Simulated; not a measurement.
**Sensitivity of the G0W0 gap of BiPO4 (P2_1/m)**

Aim: change settings of a G0W0 run on BiPO4 (P2_1/m) and see what moves.

Calculated with an electronic-structure code; G0W0 on r2SCAN, plane waves, PAW; PAW set soft_1.

**1. The starting structure**

The structure is monoclinic, space group P2_1/m (No. 11). Conventional cell: a = 4.709 Å, b = 7.073 Å, c = 4.871 Å, α = 90.00°, β = 96.24°, γ = 90.00°. Bi has 6 O at 2.18 to 2.51 Å nearest. Nearest to P lie 4 O at 1.53 to 1.55 Å. Nearest to O lie 1 P at 1.55 Å and 1 Bi at 2.18 Å. O has 1 P at 1.53 Å and 1 Bi at 2.37 Å nearest. Nearest to O lie 1 P at 1.54 Å and 2 Bi at 2.36 to 2.51 Å. Farther neighbours and most contacts between anions are not listed.

Geometry: measured cell, ions relaxed with r2SCAN. The runs that relaxed it are not among those shown. Spin-orbit coupling is left out unless a step names it.

**2. The base run: 2×2×2 mesh, 411 empty bands, screening to 108 eV, PAW set soft_1 files**

G0W0 replaces the xc potential by the self-energy, built once from these orbitals. Only a window of levels is corrected, while the sums run over the empty bands that the input names. This step takes PAW set soft_1 files.

File input.yaml:

```yaml
crystal:
  lattice:
    - [4.709, 0.0, 0.0]
    - [0.0, 7.073, 0.0]
    - [-0.5294454425, 0.0, 4.8421409029]
  atoms:
    - { symbol: Bi, position: [0.1649166619, 0.75, 0.1375081822] }
    - { symbol: Bi, position: [0.8350833381, 0.25, 0.8624918178] }
    - { symbol: P, position: [0.3079813141, 0.25, 0.3742077107] }
    - { symbol: P, position: [0.6920186859, 0.75, 0.6257922893] }
    - { symbol: O, position: [0.2369304934, 0.25, 0.6770108465] }
    - { symbol: O, position: [0.7630695066, 0.75, 0.3229891535] }
    - { symbol: O, position: [0.365178234, 0.75, 0.6061505741] }
    - { symbol: O, position: [0.634821766, 0.25, 0.3938494259] }
    - { symbol: O, position: [0.1753072584, 0.4203437256, 0.2096047843] }
    - { symbol: O, position: [0.8246927416, 0.9203437256, 0.7903952157] }
    - { symbol: O, position: [0.8246927416, 0.5796562744, 0.7903952157] }
    - { symbol: O, position: [0.1753072584, 0.0796562744, 0.2096047843] }
kpoints:
  mp_grid: { grid: [2, 2, 2] }
hamiltonian:
  xc: r2scan
  pseudopotentials: { kind: paw, paw: { folder: soft_1 } }
scf:
  occupations: { method: fixed }
gw:
  n_empty_bands: 411
  ecut_chi: 108
  qp_bands: [v4, c4]
  qp_kpoints: band_edges
  screening: { model: contour_deformation }
```

On the command line:

```sh
dft run input.yaml --threads 3 --pin off --max-ram 92160MiB --backend cuda --events-out ev --progress --plain --runs-dir out --devices 1 --max-vram 13GiB
```

Numbers of over 12 decimals in the logs are rounded to 6 here.

What it wrote:

```text
GPUs: using 1 of 1 available (devices: 1).
Engine: dft, x86_64-unknown-linux-gnu
Pseudopotentials: kind: paw
Pseudopotential: Bi, paw, valence charge 15, recommended cutoff 500 eV (meta_gga), soft_1/Bi.paw
Pseudopotential: P, paw, valence charge 5, recommended cutoff 500 eV (meta_gga), soft_1/P.paw
Pseudopotential: O, paw, valence charge 6, recommended cutoff 500 eV (meta_gga), soft_1/O.paw
Functional definition: r2SCAN
  parameter k0 = 0.174
  parameter k1 = 0.065
  parameter a1 = 4.9479
  exchange = r2scan_x(k0 = k0, k1 = k1, a1 = a1)
  correlation = r2scan_c
device memory: the entry about to start is reckoned to put 3.0 GiB on a device that reports 31.5 GiB free (of which the cap on the GPU budget leaves the run 13.0 GiB)
GPU FFT provider: cuFFT
GPU libraries: cuBLAS 13.8.2, cuFFT 12.4.0, cuSOLVER 12.3.4
Crystal: 12 atoms, lattice volume = 161.276 Å³
Basis set: ecut = 500 eV, 4095 PW (Γ), exchange–correlation on 144×216×144 points (64 copies of the dense FFT grid, shifted against one another)
Bands: 56, of which v1, the nominal top of the filled ones, is band 44 counted from 1 (43 counted from 0)
Symmetry: 4 space group operations
Space group: P21/m (ITA 11), of the structure as read, at distance tolerance 5.4e-5 Å
k-points: 8
Non-local potential: Bi, projectors of the file, l = 0: 2, l = 1: 2, l = 2: 2, l = 3: 1
Non-local potential: P, projectors of the file, l = 0: 2, l = 1: 2, l = 2: 1
Non-local potential: O, projectors of the file, l = 0: 2, l = 1: 2, l = 2: 1
PAW form: soft (Blöchl's): semilocal exchange-correlation on the pseudo side does not see the compensation charge
PAW frozen core: Bi, regenerated for the run's functional (the file was generated under x = pbe(κ = 0.804, μ = 0.219515), c = pbe(β = 0.066725))
PAW frozen core: P, regenerated for the run's functional (the file was generated under x = pbe(κ = 0.804, μ = 0.219515), c = pbe(β = 0.066725))
PAW frozen core: O, regenerated for the run's functional (the file was generated under x = pbe(κ = 0.804, μ = 0.219515), c = pbe(β = 0.066725))
PAW one-centre angular grid: Bi, 590 points (default); XC on 160 Gauss nodes
PAW one-centre angular grid: P, 302 points (default); XC on 160 Gauss nodes
PAW one-centre angular grid: O, 302 points (default); XC on 160 Gauss nodes
Initial density: superposition of atomic densities (chi_scale 0.1, normalization cell, long waves kept (reshape's long-wave potential 0.06 eV rms))
Initial wavefunctions: pseudopotential atomic-orbital guess
GPU buffer pool allocated for 69984 grid points (all kernels)
GPU transforms: local potential and band sums: pruned to the plane-wave sphere, on 36×54×36
Functional: x = r2scan, c = r2scan; τ floored in thin density (d = 2e-4 eV/Å³)
[...]
NSCF: frozen V_eff on 1 k-points
SCF converged after 9 iterations
Free energy (F): -30897.853831 eV
Harris-Foulkes:  -30897.853831 eV  (|F-HF|=2.68e-9)
Internal energy: -30897.853831 eV  (E = F + TS)
E sigma→0 (E₀):  -30897.853831 eV
Fermi energy:    6.245466 eV
--- Per-component energies (eV) ---
  E_band       = -407.293363
  E_kinetic    = 2030.620670
  E_local      = -5925.806758  (includes V_loc(G=0)·N_el)
  E_nonlocal   = 1291.553007
  E_hartree    = 2169.577868
  E_xc         = -999.418378
  E_vxc        = -1252.599968  (∫ρ·V_xc dr)
  E_paw        = -23819.636004  (= ΣΔE_a)
  E_vpaw       = -969.718122  (= ΣTr[D̂ρ^β])
  E_aug_tail   = 0.002512  (compensation charges beyond the density's cutoff)
  E_vtau       = 79.497337  (kinetic-family band-sum trace: ∫τ·v_τ [+ j·A + Jᵃ·Aᵃ] dr)
  E_ewald      = -5646.060259
  E_core_change = 1.313510  (= ΣΔE_core)
  E_smearing   = -0.000000  (= −TS)
  E_closure    = -0.000000  (closes the sum)
  Σ components = -30897.853831   (vs F -30897.853831, Δ=0.00e0)
--- Band table (eV; the first three rows and the last of 8) ---
  k-point 0: bands = [... 40 lower, 5.0676, 5.0755, 5.1805, 5.5180, 11.7978, 12.2598, 12.8841, 13.0898, ... 8 higher]
  k-point 1: bands = [... 40 lower, 5.5833, 5.7242, 5.8654, 5.9796, 10.7426, 11.5272, 12.2228, 12.4783, ... 8 higher]
  k-point 2: bands = [... 40 lower, 5.2041, 5.2041, 5.4697, 5.4697, 12.0424, 12.0424, 12.3000, 12.3000, ... 8 higher]
  k-point 7: bands = [... 40 lower, 5.7544, 5.7544, 5.7939, 5.7939, 11.7373, 11.7373, 12.1162, 12.1162, ... 8 higher]
--- G₀W₀: contour deformation, 6 samples at zero and on the imaginary axis and 1 off it, 8 q-points, 411 empty bands' worth ---
  eigenvalues of the whole cell's RPA ε∞ on this k-mesh (on a slab, of 1 + 4πα/V) = 3.5420, 3.6885, 4.0945; static W/v taken at q = 0 is 0.264221
  bands read: the sum over 455 bands ends inside a degenerate multiplet in 4 slots, whose members it reads at an even weight; the widest, k=2: bands 455 to 456 (counted from 1) at 1/2 each
  gw.qp_kpoints: band_edges: 8 of 8 stored k-points solved, in 1 pass; an edge of the gap read off the rows below is read off those points alone
    ik  band        ε_KS         Σx   Σc(E_QP)       V_xc       Z   E_QP_lin       E_QP  E_QP is
     0    41      5.0676   -25.6398     4.7920   -20.1290  0.7685     4.3416     4.3489  root
     0    42      5.0755   -25.9938     4.6303   -20.7288  0.7726     4.4356     4.4408  root
     0    43      5.1805   -26.0918     4.7092   -20.7573  0.7712     4.5502     4.5553  root
     0    44      5.5180   -26.2805     4.7085   -20.9655  0.7702     4.9067     4.9115  root
     0    45     11.7978   -10.2233    -3.7965   -14.8848  0.8304    12.6696    12.6628  root
     0    46     12.2598   -10.7587    -3.7699   -15.5028  0.8240    13.2434    13.2341  root
     0    47     12.8841   -11.6297    -3.5799   -16.1864  0.8194    13.8704    13.8608  root
     0    48     13.0898   -10.9961    -3.8662   -15.8656  0.8201    14.1036    14.0930  root
[...]
7    45     11.7373   -10.7127    -3.5962   -15.1728  0.8296    12.6079    12.6013  root
     7    46     11.7373   -10.7127    -3.5962   -15.1728  0.8296    12.6079    12.6013  root
     7    47     12.1162   -11.1967    -3.7253   -15.8901  0.8244    13.0934    13.0843  root
     7    48     12.1162   -11.1967    -3.7253   -15.8901  0.8244    13.0934    13.0843  root
```

Wall time 20 s (1 × NVIDIA H100 80GB HBM3 (shared by 6 runs) with 3 threads of AMD EPYC 7R13 (Zen 3), shared host); peak memory 1.8 GiB.

Reading the cycles: dr2 is the Hartree energy of the density residual (eV), the measure of convergence; HF is the Harris–Foulkes estimate of the energy, which meets the free energy F at convergence.

This step gave:

- bands summed: 455
- RPA ε∞ on this mesh (eigenvalues): 3.542, 3.689, 4.094
- plane waves in the screening matrix: 405
- q-points in the mesh: 8
- G0W0 gap on the mesh: 5.680 eV
- k of the valence top: 0, -0.5, -0.5
- k of the conduction bottom: 0, 0, -0.5
- starting gap on the mesh: 4.497 eV
- Z at the valence top: 0.7914
- Z at the conduction bottom: 0.8376
- least direct G0W0 gap on the computed points: 5.995 eV

The gap on the mesh goes from 4.50 eV to 5.68 eV, a correction of +1.18 eV. Between the two edge states, bare exchange in place of the xc potential would open the gap by 8.21 eV, and correlation takes back 7.03 eV.

**3. Variant: low screening cutoff**

input.yaml: that of step 2 with these lines changed.

```diff
@@ -26,4 +26,4 @@
 gw:
-  n_empty_bands: 411
-  ecut_chi: 108
+  n_empty_bands: 481
+  ecut_chi: 40
   qp_bands: [v4, c4]
```

What it wrote:

```text
GPUs: using 1 of 1 available (devices: 1).
[...]
GPU FFT provider: cuFFT
GPU libraries: cuBLAS 13.8.2, cuFFT 12.4.0, cuSOLVER 12.3.4
Crystal: 12 atoms, lattice volume = 161.276 Å³
Basis set: ecut = 500 eV, 4095 PW (Γ), exchange–correlation on 144×216×144 points (64 copies of the dense FFT grid, shifted against one another)
Bands: 56, of which v1, the nominal top of the filled ones, is band 44 counted from 1 (43 counted from 0)
[... 1 set-up line as in the run before ...]
[...]
k-points: 8
[...]
GPU buffer pool allocated for 69984 grid points (all kernels)
[...]
SCF iter   1: F=—  HF=-30899.320258 eV  |F-HF|=—  |Δ(HF+E_count)|=         —  Δρ=9.30e-2  dr2=1.24e1  dr2_τ=1.81e0  ethr=3.10e-3  ⟨swp⟩=5.0  Hψ=1825  notcnv=0  defer=68
[...]
SCF iter   9: F=-30897.853831 eV  HF=-30897.853831 eV  |F-HF|=2.68e-9  |Δ(HF+E_count)|=   4.18e-7  Δρ=3.13e-6  dr2=1.42e-8  dr2_τ=9.68e-10  ethr=1.14e-10  ⟨swp⟩=16.2  Hψ=2204  notcnv=0
SCF 1 converged in 9 iterations: F = -30897.853831 eV  dr2 = 1.42e-8
[...]
NSCF: frozen V_eff on 8 k-points
[...]
G₀W₀ screening: q 1/8
[... further progress lines ...]
[...]
SCF converged after 9 iterations
Free energy (F): -30897.853831 eV
[...]
Internal energy: -30897.853831 eV  (E = F + TS)
E sigma→0 (E₀):  -30897.853831 eV
Fermi energy:    6.245466 eV
[...]
--- Band table (eV; the first three rows and the last of 8) ---
  k-point 0: bands = [... 40 lower, 5.0676, 5.0755, 5.1805, 5.5180, 11.7978, 12.2598, 12.8841, 13.0898, ... 8 higher]
  k-point 1: bands = [... 40 lower, 5.5833, 5.7242, 5.8654, 5.9796, 10.7426, 11.5272, 12.2228, 12.4783, ... 8 higher]
  k-point 2: bands = [... 40 lower, 5.2041, 5.2041, 5.4697, 5.4697, 12.0424, 12.0424, 12.3000, 12.3000, ... 8 higher]
  k-point 7: bands = [... 40 lower, 5.7544, 5.7544, 5.7939, 5.7939, 11.7373, 11.7373, 12.1162, 12.1162, ... 8 higher]
[...]
0    41      5.0676   -25.6398     4.7274   -20.1290  0.7793     4.2754     4.2843  root
     0    42      5.0755   -25.9938     4.5996   -20.7288  0.7842     4.4043     4.4101  root
     0    43      5.1805   -26.0918     4.6551   -20.7573  0.7832     4.4950     4.5012  root
     0    44      5.5180   -26.2805     4.6523   -20.9655  0.7827     4.8493     4.8553  root
     0    45     11.7978   -10.2233    -3.7005   -14.8848  0.8360    12.7672    12.7587  root
     0    46     12.2598   -10.7587    -3.6877   -15.5028  0.8308    13.3273    13.3162  root
     0    47     12.8841   -11.6297    -3.5813   -16.1864  0.8277    13.8691    13.8594  root
     0    48     13.0898   -10.9961    -3.7667   -15.8656  0.8277    14.2053    14.1925  root
[...]
7    45     11.7373   -10.7127    -3.5723   -15.1728  0.8361    12.6322    12.6251  root
     7    46     11.7373   -10.7127    -3.5723   -15.1728  0.8361    12.6322    12.6251  root
     7    47     12.1162   -11.1967    -3.6722   -15.8901  0.8314    13.1476    13.1374  root
     7    48     12.1162   -11.1967    -3.6722   -15.8901  0.8314    13.1476    13.1374  root
```

The job ended after 18 s (1 × NVIDIA H100 80GB HBM3 (shared by 6 runs) with 3 threads; peak memory 1.7 GiB; 23 s of CPU time).

Against the base:

| setting | base | variant |
| --- | --- | --- |
| empty bands | 411 | 481 |
| screening cutoff (eV) | 108 | 40 |

| quantity | variant | base |
| --- | --- | --- |
| starting gap on the mesh | 4.497 | 4.497 |
| G0W0 gap on the mesh | 5.620 | 5.680 |
| least direct G0W0 gap on the computed points | 5.937 | 5.995 |
| Z at the valence top | 0.804 | 0.791 |
| Z at the conduction bottom | 0.843 | 0.838 |

**4. Variant: wider window of levels**

input.yaml: that of step 3 with these lines changed.

```diff
@@ -26,6 +26,6 @@
 gw:
-  n_empty_bands: 481
-  ecut_chi: 40
-  qp_bands: [v4, c4]
-  qp_kpoints: band_edges
+  n_empty_bands: 366
+  ecut_chi: 100
+  qp_bands: [v8, c6]
+  qp_kpoints: [[0, 0, 0]]
   screening: { model: contour_deformation }
```

What it wrote:

```text
GPUs: using 1 of 1 available (devices: 1).
[...]
GPU FFT provider: cuFFT
GPU libraries: cuBLAS 13.8.2, cuFFT 12.4.0, cuSOLVER 12.3.4
Crystal: 12 atoms, lattice volume = 161.276 Å³
Basis set: ecut = 500 eV, 4095 PW (Γ), exchange–correlation on 144×216×144 points (64 copies of the dense FFT grid, shifted against one another)
Bands: 56, of which v1, the nominal top of the filled ones, is band 44 counted from 1 (43 counted from 0)
[... 1 set-up line as in the run before ...]
[...]
k-points: 8
[...]
GPU buffer pool allocated for 69984 grid points (all kernels)
[...]
SCF iter   1: F=—  HF=-30899.320258 eV  |F-HF|=—  |Δ(HF+E_count)|=         —  Δρ=9.30e-2  dr2=1.24e1  dr2_τ=1.81e0  ethr=3.10e-3  ⟨swp⟩=5.0  Hψ=1825  notcnv=0  defer=68
[...]
SCF iter   9: F=-30897.853831 eV  HF=-30897.853831 eV  |F-HF|=2.68e-9  |Δ(HF+E_count)|=   4.18e-7  Δρ=3.13e-6  dr2=1.42e-8  dr2_τ=9.68e-10  ethr=1.14e-10  ⟨swp⟩=16.2  Hψ=2204  notcnv=0
SCF 1 converged in 9 iterations: F = -30897.853831 eV  dr2 = 1.42e-8
[...]
G₀W₀ screening: q 1/8
[... further progress lines ...]
[...]
SCF converged after 9 iterations
Free energy (F): -30897.853831 eV
[...]
Internal energy: -30897.853831 eV  (E = F + TS)
E sigma→0 (E₀):  -30897.853831 eV
Fermi energy:    6.245466 eV
[...]
--- Band table (eV; the first three rows and the last of 8) ---
  k-point 0: bands = [... 40 lower, 5.0676, 5.0755, 5.1805, 5.5180, 11.7978, 12.2598, 12.8841, 13.0898, ... 8 higher]
  k-point 1: bands = [... 40 lower, 5.5833, 5.7242, 5.8654, 5.9796, 10.7426, 11.5272, 12.2228, 12.4783, ... 8 higher]
  k-point 2: bands = [... 40 lower, 5.2041, 5.2041, 5.4697, 5.4697, 12.0424, 12.0424, 12.3000, 12.3000, ... 8 higher]
  k-point 7: bands = [... 40 lower, 5.7544, 5.7544, 5.7939, 5.7939, 11.7373, 11.7373, 12.1162, 12.1162, ... 8 higher]
[...]
0    37      4.1432   -25.5741     4.9742   -19.8458  0.7653     3.3806     3.3891  root
     0    38      4.4983   -24.5310     4.0585   -19.8439  0.7788     3.8646     3.8697  root
     0    39      4.5152   -25.7371     4.7980   -20.2593  0.7696     3.8289     3.8354  root
     0    40      4.7595   -26.1023     4.5656   -20.9370  0.7749     4.1553     4.1599  root
     0    41      5.0676   -25.6398     4.8266   -20.1290  0.7689     4.3769     4.3835  root
     0    42      5.0755   -25.9938     4.6663   -20.7288  0.7731     4.4721     4.4768  root
     0    43      5.1805   -26.0918     4.7450   -20.7573  0.7718     4.5865     4.5910  root
     0    44      5.5180   -26.2805     4.7444   -20.9655  0.7708     4.9432     4.9474  root
     0    45     11.7978   -10.2233    -3.7629   -14.8848  0.8306    12.7038    12.6964  root
     0    46     12.2598   -10.7587    -3.7356   -15.5028  0.8243    13.2784    13.2684  root
     0    47     12.8841   -11.6297    -3.5474   -16.1864  0.8197    13.9037    13.8934  root
     0    48     13.0898   -10.9961    -3.8290   -15.8656  0.8203    14.1416    14.1302  root
     0    49     13.1721   -12.1233    -3.6918   -16.9644  0.8135    14.3360    14.3212  root
     0    50     13.7187   -11.9148    -3.8472   -16.8714  0.8130    14.8430    14.8281  root
```

The job ended after 17 s (1 × NVIDIA H100 80GB HBM3 (shared by 6 runs) with 3 threads; peak memory 1.6 GiB; 23 s of CPU time).

Absolute levels on the run's own zero. QP, by row:

| k index | band | KS (eV) | Sigma_x (eV) | Sigma_c (eV) | Vxc (eV) | Z | QP linearised (eV) | QP (eV) | source | doubts |
| --- | --- | --- | --- | --- | --- | --- | --- | --- | --- | --- |
| 0 | 37 | 4.143 | -25.57 | 4.974 | -19.85 | 0.7653 | 3.381 | 3.389 | root |  |
| 0 | 38 | 4.498 | -24.53 | 4.059 | -19.84 | 0.7788 | 3.865 | 3.87 | root |  |
| 0 | 39 | 4.515 | -25.74 | 4.798 | -20.26 | 0.7696 | 3.829 | 3.835 | root |  |
| 0 | 40 | 4.76 | -26.1 | 4.566 | -20.94 | 0.7749 | 4.155 | 4.16 | root |  |
| 0 | 41 | 5.068 | -25.64 | 4.827 | -20.13 | 0.7689 | 4.377 | 4.383 | root |  |
| 0 | 42 | 5.075 | -25.99 | 4.666 | -20.73 | 0.7731 | 4.472 | 4.477 | root |  |
| 0 | 43 | 5.181 | -26.09 | 4.745 | -20.76 | 0.7718 | 4.587 | 4.591 | root |  |
| 0 | 44 | 5.518 | -26.28 | 4.744 | -20.97 | 0.7708 | 4.943 | 4.947 | root |  |
| 0 | 45 | 11.8 | -10.22 | -3.763 | -14.88 | 0.8306 | 12.7 | 12.7 | root |  |
| 0 | 46 | 12.26 | -10.76 | -3.736 | -15.5 | 0.8243 | 13.28 | 13.27 | root |  |
| 0 | 47 | 12.88 | -11.63 | -3.547 | -16.19 | 0.8197 | 13.9 | 13.89 | root |  |
| 0 | 48 | 13.09 | -11 | -3.829 | -15.87 | 0.8203 | 14.14 | 14.13 | root |  |
| 0 | 49 | 13.17 | -12.12 | -3.692 | -16.96 | 0.8135 | 14.34 | 14.32 | root |  |
| 0 | 50 | 13.72 | -11.91 | -3.847 | -16.87 | 0.813 | 14.84 | 14.83 | root |  |

Against the base:

| setting | base | variant |
| --- | --- | --- |
| empty bands | 411 | 366 |
| screening cutoff (eV) | 108 | 100 |
| levels asked | v4 to c4 | v8 to c6 |
| points asked | band edges | [[0, 0, 0]] |

**5. Summary of results**

- base: 5.68 eV, 20 s
- low screening cutoff: 5.62 eV, 18 s
- wider window of levels: direct gap at the listed points 7.75 eV, 17 s

Low screening cutoff: the gap moves by −0.06 eV; such settings are too crude to quote. The variant differs from the base in empty bands and screening cutoff together, so the change can't be laid to one of them. Wider window of levels: only the listed points were computed; the least direct gap there is 7.75 eV, with empty bands, screening cutoff, levels asked and points asked changed against the base. All runs here use a coarse mesh and modest cutoffs; they test settings and are not final values. The 2×2×2 mesh is coarse for this cell (its supercell is 9 Å along the shortest edge). The RPA ε∞ on it, from the r2SCAN start, is 3.54, 3.69 and 4.09; such meshes misread the long-range screening, most where the gap is narrow. Where an edge is built on 6p states of lead, bismuth or thallium, scalar-relativistic gaps usually stand too wide, by a few tenths to over one eV. The many-body steps are scalar-relativistic: spin-orbit coupling is not in them.

[Paths, hosts, dates, memory and timing lines, banners, echoed tables and standing remarks are left out of the program output.]

[Logs are printed without paths, hosts, clocks, repeated set-up lines and the standing remarks that a program may print on its own settings, such as how far it seeks lower states.]

[Runs of the session that timed out or met a known fault of the program may be left out.]

[Cells called generated may have been cut or substituted from an entry of the Crystallography Open Database or the Materials Project.]

[Hosts, paths, dates, database ids (printed as entryN), source tags and the programs' standing remarks are cut or masked in the printed files.]
